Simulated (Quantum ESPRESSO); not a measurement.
# SnS2 (P6_3mc): phonons by level of theory, part 4 of 5

Aim: how far do the phonons of SnS2 (P6_3mc) hang on the functional and the potentials?

Quantum ESPRESSO 7.5; DFT LDA, scalar-relativistic, plane waves, PseudoDojo norm-conserving pseudopotentials.

So far. Step 12 (Linear response at Γ, PBE, PseudoDojo NC): The acoustic modes at Γ come out as far as 2.0 cm⁻¹ from zero, where they should vanish, a small numerical error; the Born charges miss their sum rule by 0.35 e, too much: mesh or cutoff is short for the field response. Step 13 (Modes with the sum rule, PBE, PseudoDojo NC): With PBE and PseudoDojo NC the highest optical mode lies at 342 cm⁻¹, -2.2 % from the first level, in a cell 21.6 % larger.

## Step 14: A frozen mode, PBE, PseudoDojo NC

Level of this step: DFT PBE, scalar-relativistic, plane waves, PseudoDojo norm-conserving pseudopotentials (Quantum ESPRESSO).

The atoms are moved along one mode, by 0.015 Å at most in any Cartesian component, and the restoring forces give its frequency without the response code: a check of the response kernel of this functional.

frozen.in

```
&control
   calculation = 'scf'
   prefix = 'x'
   outdir = './tmp'
   pseudo_dir = './pseudo'
   tprnfor = .true.
/
&system
   ibrav = 4
   celldm(1) = 7.00997241
   celldm(3) = 3.58917175
   nat = 6
   ntyp = 2
   ecutwfc = 72.0
   occupations = 'fixed'
   nbnd = 28
/
&electrons
   conv_thr = 1.0d-11
   mixing_beta = 0.7
   electron_maxstep = 100
/
ATOMIC_SPECIES
 Sn    118.7100  Sn.upf
 S      32.0600  S.upf
ATOMIC_POSITIONS crystal
 Sn     0.333333333   0.666666667   0.625605522
 Sn     0.666666667   0.333333333   0.124396624
 S      0.666666667   0.333333333   0.734862377
 S      0.333333333   0.666666667   0.237104488
 S      0.000000000   0.000000000   0.015144120
 S      0.000000000   0.000000000   0.512890869
K_POINTS automatic
 6 6 2 0 0 0
```

Launch:

```sh
> OMP_NUM_THREADS=1 mpirun -n 4 pw.x -nk 4 -in frozen.in > frozen.out
```

The program printed:

```text
[banners, grids, parts of the stress and lines that vanish by symmetry left out]
[banner, memory and clock lines left out]
Program PWSCF v.7.5

     G-vector sticks info

     bravais-lattice index     =            4
     lattice parameter (alat)  =       7.0100  a.u.
     unit-cell volume          =    1070.7148 (a.u.)^3
     number of atoms/cell      =            6
     number of atomic types    =            2
     number of electrons       =        52.00
     number of Kohn-Sham states=           28
     kinetic-energy cutoff     =      72.0000  Ry
     charge density cutoff     =     288.0000  Ry
     scf convergence threshold =      1.0E-11
     mixing beta               =       0.7000
     number of iterations used =            8  plain     mixing
     Exchange-correlation= PBE
                           (   1   4   3   4   0   0   0)

     celldm(1)=   7.009972  celldm(2)=   0.000000  celldm(3)=   3.589172
     celldm(4)=   0.000000  celldm(5)=   0.000000  celldm(6)=   0.000000

     crystal axes: (cart. coord. in units of alat)
               a(1) = (   1.000000   0.000000   0.000000 )
               a(2) = (  -0.500000   0.866025   0.000000 )
               a(3) = (   0.000000   0.000000   3.589172 )

     reciprocal axes: (cart. coord. in units 2 pi/alat)
               b(1) = (  1.000000  0.577350 -0.000000 )
               b(2) = (  0.000000  1.154701  0.000000 )
               b(3) = (  0.000000 -0.000000  0.278616 )

     PseudoPot. # 1 for Sn read from file:
     ./pseudo/Sn.upf
     Pseudo is Norm-conserving + core correction, Zval = 14.0
     Using radial grid of 1628 points,  6 beta functions with:
                l(1) =   0
                l(2) =   0
                l(3) =   1
                l(4) =   1
                l(5) =   2
                l(6) =   2

     PseudoPot. # 2 for S  read from file:
     ./pseudo/S.upf
     Pseudo is Norm-conserving + core correction, Zval =  6.0
     Using radial grid of 1148 points,  6 beta functions with:
                l(1) =   0
                l(2) =   0
                l(3) =   1
                l(4) =   1
                l(5) =   2
                l(6) =   2

     atomic species   valence    mass     pseudopotential
     Sn               14.00   118.71000     Sn( 1.00)
     S                 6.00    32.06000     S ( 1.00)

      6 Sym. Ops. (no inversion) found

   Cartesian axes

     site n.     atom                  positions (alat units)
         1        Sn     tau(   1) = (  -0.0000000   0.5773503   2.2454057  )
         2        Sn     tau(   2) = (   0.5000000   0.2886751   0.4464808  )
         3        S      tau(   3) = (   0.5000000   0.2886751   2.6375473  )
         4        S      tau(   4) = (  -0.0000000   0.5773503   0.8510087  )
         5        S      tau(   5) = (   0.0000000   0.0000000   0.0543548  )
         6        S      tau(   6) = (   0.0000000   0.0000000   1.8408534  )

     number of k points=    14
                       cart. coord. in units 2pi/alat
        k(    1) = (   0.0000000   0.0000000   0.0000000), wk =   0.0277778
        k(    2) = (   0.0000000   0.0000000  -0.1393079), wk =   0.0277778
        k(    3) = (   0.0000000   0.1924501   0.0000000), wk =   0.1666667
        [... further k-points left out ...]

     Dense  grid:    88353 G-vectors     FFT dimensions: (  40,  40, 135)

     Initial potential from superposition of free atoms

     starting charge      51.9968, renormalised to      52.0000
     Starting wfcs are   34 randomized atomic wfcs

     per-process dynamical memory:    82.0 Mb

     Self-consistent Calculation

     iteration #  1     ecut=    72.00 Ry     beta= 0.70
     Davidson diagonalization with overlap
     ethr =  1.00E-02,  avg # of iterations =  2.1

     Threshold (ethr) on eigenvalues was too large:
     Diagonalizing with lowered threshold

     Davidson diagonalization with overlap
     ethr =  6.32E-04,  avg # of iterations =  2.0

     total energy              =    -403.29599533 Ry
     estimated scf accuracy    <       0.29703695 Ry

     iteration #  2     ecut=    72.00 Ry     beta= 0.70
     Davidson diagonalization with overlap
     ethr =  5.71E-04,  avg # of iterations =  3.0

     total energy              =    -403.34133036 Ry
     estimated scf accuracy    <       0.33735533 Ry

     iteration #  3     ecut=    72.00 Ry     beta= 0.70
     Davidson diagonalization with overlap
     ethr =  5.71E-04,  avg # of iterations =  2.3

     total energy              =    -403.38774615 Ry
     estimated scf accuracy    <       0.16313312 Ry

     iteration #  4     ecut=    72.00 Ry     beta= 0.70
     Davidson diagonalization with overlap
     ethr =  3.14E-04,  avg # of iterations =  2.0

     total energy              =    -403.41632335 Ry
     estimated scf accuracy    <       0.03794559 Ry

     iteration #  5     ecut=    72.00 Ry     beta= 0.70
     Davidson diagonalization with overlap
     ethr =  7.30E-05,  avg # of iterations =  2.0

     total energy              =    -403.42097822 Ry
     estimated scf accuracy    <       0.00080900 Ry

     iteration #  6     ecut=    72.00 Ry     beta= 0.70
     Davidson diagonalization with overlap
     ethr =  1.56E-06,  avg # of iterations =  5.0

     total energy              =    -403.42131238 Ry
     estimated scf accuracy    <       0.00080925 Ry

     iteration #  7     ecut=    72.00 Ry     beta= 0.70
     Davidson diagonalization with overlap
     ethr =  1.56E-06,  avg # of iterations =  1.9

     total energy              =    -403.42134166 Ry
     estimated scf accuracy    <       0.00007805 Ry

     iteration #  8     ecut=    72.00 Ry     beta= 0.70
     Davidson diagonalization with overlap
     ethr =  1.50E-07,  avg # of iterations =  3.8

     total energy              =    -403.42135880 Ry
     estimated scf accuracy    <       0.00000444 Ry

     iteration #  9     ecut=    72.00 Ry     beta= 0.70
     Davidson diagonalization with overlap
     ethr =  8.53E-09,  avg # of iterations =  2.5

     total energy              =    -403.42135838 Ry
     estimated scf accuracy    <       0.00000536 Ry

     iteration # 10     ecut=    72.00 Ry     beta= 0.70
     Davidson diagonalization with overlap
     ethr =  8.53E-09,  avg # of iterations =  1.9

     total energy              =    -403.42135824 Ry
     estimated scf accuracy    <       0.00000133 Ry

     iteration # 11     ecut=    72.00 Ry     beta= 0.70
     Davidson diagonalization with overlap
     ethr =  2.55E-09,  avg # of iterations =  2.9

     total energy              =    -403.42135852 Ry
     estimated scf accuracy    <       0.00000012 Ry

     iteration # 12     ecut=    72.00 Ry     beta= 0.70
     Davidson diagonalization with overlap
     ethr =  2.24E-10,  avg # of iterations =  2.0

     total energy              =    -403.42135851 Ry
     estimated scf accuracy    <       0.00000004 Ry

     iteration # 13     ecut=    72.00 Ry     beta= 0.70
     Davidson diagonalization with overlap
     ethr =  8.53E-11,  avg # of iterations =  2.5

     total energy              =    -403.42135852 Ry
     estimated scf accuracy    <          2.6E-09 Ry

     iteration # 14     ecut=    72.00 Ry     beta= 0.70
     Davidson diagonalization with overlap
     ethr =  4.94E-12,  avg # of iterations =  2.5

     total energy              =    -403.42135852 Ry
     estimated scf accuracy    <          1.2E-09 Ry

     iteration # 15     ecut=    72.00 Ry     beta= 0.70
     Davidson diagonalization with overlap
     ethr =  2.31E-12,  avg # of iterations =  2.4

     total energy              =    -403.42135852 Ry
     estimated scf accuracy    <          4.4E-11 Ry

     iteration # 16     ecut=    72.00 Ry     beta= 0.70
     Davidson diagonalization with overlap
     ethr =  1.00E-13,  avg # of iterations =  3.7

     total energy              =    -403.42135852 Ry
     estimated scf accuracy    <          1.1E-11 Ry

     iteration # 17     ecut=    72.00 Ry     beta= 0.70
     Davidson diagonalization with overlap
     ethr =  1.00E-13,  avg # of iterations =  2.0

     End of self-consistent calculation

          k = 0.0000 0.0000 0.0000 ( 11083 PWs)   bands (ev):

   -16.2067 -16.2067 -16.2065 -16.2065 -16.1727 -16.1725 -16.1501 -16.1501
   -16.1499 -16.1499  -8.6965  -8.6584  -7.0192  -6.9327  -0.4250  -0.0749
     3.4179   4.0416   4.0416   4.0646   4.0646   4.2995   4.4529   4.4529
     4.4816   4.4816   6.5197   7.2078

          k = 0.0000 0.0000-0.1393 ( 11108 PWs)   bands (ev):

   -16.2067 -16.2067 -16.2065 -16.2065 -16.1727 -16.1725 -16.1501 -16.1501
   -16.1499 -16.1499  -8.6801  -8.6756  -6.9820  -6.9696  -0.2611  -0.2593
     3.8208   3.8359   4.0470   4.0470   4.0586   4.0586   4.4599   4.4599
     4.4752   4.4752   6.8955   6.9126

     [... levels at further k-points left out ...]

     highest occupied, lowest unoccupied level (ev):     4.5800    6.0208

!    total energy              =    -403.42135852 Ry
     estimated scf accuracy    <          2.1E-12 Ry

     The total energy is the sum of the following terms:
     one-electron contribution =    -231.34852798 Ry
     hartree contribution      =     141.00506055 Ry
     xc contribution           =    -113.36576231 Ry
     ewald contribution        =    -199.71212878 Ry

     convergence has been achieved in  17 iterations

     Forces acting on atoms (cartesian axes, Ry/au):

     atom    1 type  1   force =     0.00000000    0.00000000   -0.01598327
     atom    2 type  1   force =     0.00000000   -0.00000000    0.01598824
     atom    3 type  2   force =     0.00000000    0.00000000    0.00807889
     atom    4 type  2   force =     0.00000000    0.00000000   -0.00793590
     atom    5 type  2   force =     0.00000000    0.00000000   -0.00812130
     atom    6 type  2   force =     0.00000000    0.00000000    0.00797335

     Total force =     0.027728     Total SCF correction =     0.000008

     XML data file, charge density, pseudopotentials, collected wavefunctions
```

Elapsed: 31 s, on 4 MPI ranks of Arm Neoverse V2, shared host; 2.1 min of CPU time.

Read from the output:

| Item | Value |
| --- | --- |
| gap on the k-mesh | 1.441 eV |
| frequency from the forces | 342 cm⁻¹ |
| frequency from linear response | 342.1 cm⁻¹ |

The forces give 342.0 cm⁻¹ against 342.1 cm⁻¹ from linear response after the sum rule.

## Step 15: Check by a frozen phonon, PBE, PseudoDojo NC

The atoms are moved along one mode, by 0.015 Å at most in any Cartesian component, and the restoring forces give its frequency without the response code: a check of the response kernel of this functional.

frozen.in

```
&control
   calculation = 'scf'
   prefix = 'x'
   outdir = './tmp'
   pseudo_dir = './pseudo'
   tprnfor = .true.
/
&system
   ibrav = 4
   celldm(1) = 7.00997241
   celldm(3) = 3.58917175
   nat = 6
   ntyp = 2
   ecutwfc = 72.0
   occupations = 'fixed'
   nbnd = 28
/
&electrons
   conv_thr = 1.0d-11
   mixing_beta = 0.7
   electron_maxstep = 100
/
ATOMIC_SPECIES
 Sn    118.7100  Sn.upf
 S      32.0600  S.upf
ATOMIC_POSITIONS crystal
 Sn     0.337054133   0.666020960   0.625001073
 Sn     0.662945867   0.333979040   0.125001073
 S      0.670338533   0.332695421   0.735983432
 S      0.329661467   0.667304579   0.235983432
 S     -0.003702468   0.000642673   0.014017495
 S      0.003702468  -0.000642673   0.514017495
K_POINTS automatic
 6 6 2 0 0 0
```

The program printed:

```text
[banners, grids, parts of the stress and lines that vanish by symmetry left out]
[banner, memory and clock lines left out]
Program PWSCF v.7.5

[...]
kinetic-energy cutoff     =      72.0000  Ry
     charge density cutoff     =     288.0000  Ry
     scf convergence threshold =      1.0E-11
[...]
Exchange-correlation= PBE
                           (   1   4   3   4   0   0   0)
[...]
2 Sym. Ops. (no inversion) found ( 1 have fractional translation)
[...]
number of k points=    40
[...]
End of self-consistent calculation
[...]
highest occupied, lowest unoccupied level (ev):     4.5691    6.0183
!    total energy              =    -403.42205483 Ry
[...]
convergence has been achieved in  12 iterations
[...]
atom    1 type  1   force =    -0.00002065    0.00000222    0.00000225
     atom    2 type  1   force =     0.00002065   -0.00000222    0.00000225
     atom    3 type  2   force =    -0.00000490    0.00000140   -0.00000958
     atom    4 type  2   force =     0.00000490   -0.00000140   -0.00000958
     atom    5 type  2   force =     0.00000547   -0.00000134    0.00000733
     atom    6 type  2   force =    -0.00000547    0.00000134    0.00000733
     Total force =     0.000036     Total SCF correction =     0.000005
[...]
XML data file, charge density, pseudopotentials, collected wavefunctions
```

The job ended after 62 s (4 MPI ranks).

This step gave:

- gap on the k-mesh: 1.449 eV
- frequency from the forces: 8.9 cm⁻¹
- frequency from linear response: 9 cm⁻¹

The forces give 8.9 cm⁻¹ against 9.0 cm⁻¹ from linear response after the sum rule.

## Step 16: The LO-TO splitting (0 0 1)

dynmat.in

```
&input
   fildyn = 'g.dyn'
   asr = 'crystal'
   fileig = 'dynmat.eig'
   q(1) = 0.0
   q(2) = 0.0
   q(3) = 1.0
/
```

Launch:

```sh
> dynmat.x -in dynmat.in > dynmat.out
```

The program printed:

```text
[banners, grids, parts of the stress and lines that vanish by symmetry left out]
[banner, memory and clock lines left out]
Program DYNMAT v.7.5

     Reading Dynamical Matrix from file g.dyn
     ...Force constants read
     ...epsilon and Z* read
     Acoustic Sum Rule: || Z*(ASR) - Z*(orig)|| =    2.035248E-01
     Acoustic Sum Rule: ||dyn(ASR) - dyn(orig)||=    4.900379E-05

     Polarizability (A^3 units)
     multiply by 0.351107 for Clausius-Mossotti correction
        87.539730   -0.000000    0.000000
        -0.000000   87.539730    0.000000
         0.000000    0.000000   34.932149

     IR activities are in (D/A)^2/amu units

# mode   [cm-1]    [THz]      IR
    1     -0.00   -0.0000    0.0000
    2     -0.00   -0.0000    0.0000
[...]
17    341.52   10.2385    1.7267
   18    342.11   10.2562    0.0000

[end of the log left out, with the tail of the file of modes that dynmat.x writes under the same name]
```

Wall time 0.46 s (1 thread).

Read from the output:

| Item | Value |
| --- | --- |
| highest mode moved by the LO-TO term | 341.5 cm⁻¹ |

Zone-centre frequencies as printed; negative means imaginary. Modes:

```tsv
mode	frequency (cm⁻¹)
1	0
2	0
3	0
4	8.98
5	8.98
6	17.49
7	186.7
8	186.7
9	187.7
10	187.7
11	193.6
12	193.6
13	194.5
14	194.5
15	293.9
16	294.5
17	341.5
18	342.1
```

The field moves one mode, from 332 to 342 cm⁻¹; the others stay.

## Step 17: Relaxation, PBEsol, PseudoDojo NC

The potential files change with the level, under the same file names as before.

This step: DFT PBEsol, scalar-relativistic, plane waves, PseudoDojo norm-conserving pseudopotentials (Quantum ESPRESSO 7.5).

relax.in

```
&control
   calculation = 'vc-relax'
   prefix = 'x'
   outdir = './tmp'
   pseudo_dir = './pseudo'
   tprnfor = .true.
   tstress = .true.
   forc_conv_thr = 2.0d-05
   etot_conv_thr = 1.0d-07
   nstep = 40
/
&system
   ibrav = 4
   celldm(1) = 6.87035074
   celldm(3) = 3.13654306
   nat = 6
   ntyp = 2
   ecutwfc = 86
   occupations = 'fixed'
   nbnd = 28
/
&electrons
   conv_thr = 1.0d-11
   mixing_beta = 0.7
   electron_maxstep = 100
/
&ions
/
&cell
   press_conv_thr = 0.2
/
ATOMIC_SPECIES
 Sn    118.7100  Sn.upf
 S      32.0600  S.upf
ATOMIC_POSITIONS crystal
 Sn     0.333333333   0.666666667   0.625112586
 Sn     0.666666667   0.333333333   0.125112586
 S      0.666666667   0.333333333   0.753600381
 S      0.333333333   0.666666667   0.253600381
 S      0.000000000   0.000000000  -0.003710967
 S      0.000000000   0.000000000   0.496289033
K_POINTS automatic
 6 6 2 0 0 0
```

Launch:

```sh
> OMP_NUM_THREADS=1 mpirun -n 4 pw.x -nk 4 -in relax.in > relax.out
```

The program printed:

```text
[banners, grids, parts of the stress and lines that vanish by symmetry left out]
[banner, memory and clock lines left out]
Program PWSCF v.7.5

[...]
kinetic-energy cutoff     =      86.0000  Ry
     charge density cutoff     =     344.0000  Ry
     scf convergence threshold =      1.0E-11
[...]
energy convergence thresh.=      1.0E-07
     force convergence thresh. =      2.0E-05
     press convergence thresh. =      2.0E-01
     Exchange-correlation= PBESOL
                           (   1   4  10   8   0   0   0)
[...]
12 Sym. Ops. (no inversion) found ( 6 have fractional translation)
[...]
number of k points=    14
[...]
End of self-consistent calculation
[...]
highest occupied, lowest unoccupied level (ev):     7.3154    8.2176
!    total energy              =    -402.83366323 Ry
[...]
convergence has been achieved in  13 iterations
[...]
12 Sym. Ops. (no inversion) found ( 6 have fractional translation)
[...]
number of k points=    14
[...]
End of self-consistent calculation
[...]
highest occupied, lowest unoccupied level (ev):     6.0516    7.3014
!    total energy              =    -402.83666422 Ry
[...]
convergence has been achieved in  15 iterations
[...]
atom    1 type  1   force =    -0.00000000    0.00000000   -0.00000537
     atom    2 type  1   force =    -0.00000000   -0.00000000   -0.00000537
     atom    3 type  2   force =     0.00000000    0.00000000   -0.00000820
     atom    4 type  2   force =    -0.00000000    0.00000000   -0.00000820
     atom    5 type  2   force =     0.00000000   -0.00000000    0.00001357
     atom    6 type  2   force =     0.00000000   -0.00000000    0.00001357
     Total force =     0.000024     Total SCF correction =     0.000001
[...]
total   stress  (Ry/bohr**3)                   (kbar)     P=       -0.02
[...]
XML data file, charge density, pseudopotentials, collected wavefunctions
```

Run time: 6.6 min. Hardware: 4 MPI ranks; 26 min of CPU time.

Step by step:

```tsv
step	energy less that of the first step (eV)	largest force (eV/Å)	pressure (GPa)	volume (Å³)
1	0.0000	0.1109	2.07	130.53
2	-0.0138	0.0193	1.02	131.92
3	-0.0191	0.1129	0.15	133.32
4	-0.0206	0.1202	-0.03	133.82
5	-0.0225	0.1132	-0.14	134.29
6	-0.0250	0.0935	-0.20	134.88
7	-0.0281	0.0606	-0.23	135.65
8	-0.0313	0.0145	-0.20	136.64
9	-0.0340	0.0406	-0.11	137.90
10	-0.0360	0.0644	-0.02	138.76
11	-0.0387	0.0671	0.07	139.82
12	-0.0403	0.0335	0.08	140.46
13	-0.0405	0.0077	0.03	140.47
14	-0.0406	0.0008	0.00	140.39
15	-0.0406	0.0004	0.00	140.34
16	-0.0408	0.0003	0.00	140.34
```

```tsv
conventional cell, symmetrised	before	after	change
a (Å)	3.636	3.658	+0.6 %
b (Å)	3.636	3.658	+0.6 %
c (Å)	11.403	12.112	+6.2 %
volume (Å³/atom)	21.76	23.39	+7.5 %
```

The atoms that moved most (Å, as changes of fractional coordinates times the final cell):

```tsv
atom	dx	dy	dz	length
S6	0.000	0.000	0.085	0.085
S5	0.000	0.000	0.085	0.085
S4	0.000	0.000	-0.083	0.083
S3	0.000	0.000	-0.083	0.083
```

Final coordinates:

```cif
data_structure
_symmetry_space_group_name_H-M 'P 1'
_symmetry_Int_Tables_number 1
_cell_length_a 3.6578
_cell_length_b 3.6578
_cell_length_c 12.1125
_cell_angle_alpha 90.000
_cell_angle_beta 90.000
_cell_angle_gamma 120.000
_cell_volume 140.34
loop_
_atom_site_label
_atom_site_type_symbol
_atom_site_fract_x
_atom_site_fract_y
_atom_site_fract_z
_atom_site_occupancy
Sn1 Sn 0.33333 0.66667 0.62502 1
Sn2 Sn 0.66667 0.33333 0.12502 1
S3 S 0.66667 0.33333 0.74671 1
S4 S 0.33333 0.66667 0.24671 1
S5 S 0.00000 0.00000 0.00327 1
S6 S 0.00000 0.00000 0.50327 1
```

This step gave:

- volume per atom: 23.39 Å³
- pressure: -0.002 GPa
- gap on the k-mesh: 1.250 eV

The volume changes by +7.5 % from the cell with which this run began.

[end of part 4 of 5]

[Host names and launcher messages were left out of these logs when they were recorded.]

[Logs are printed without paths, hosts, clocks, repeated set-up lines and the standing remarks that a program may print on its own settings, such as how far it seeks lower states.]

[Hosts, paths, dates, database ids (printed as entryN), source tags and the programs' standing remarks are cut or masked in the printed files.]
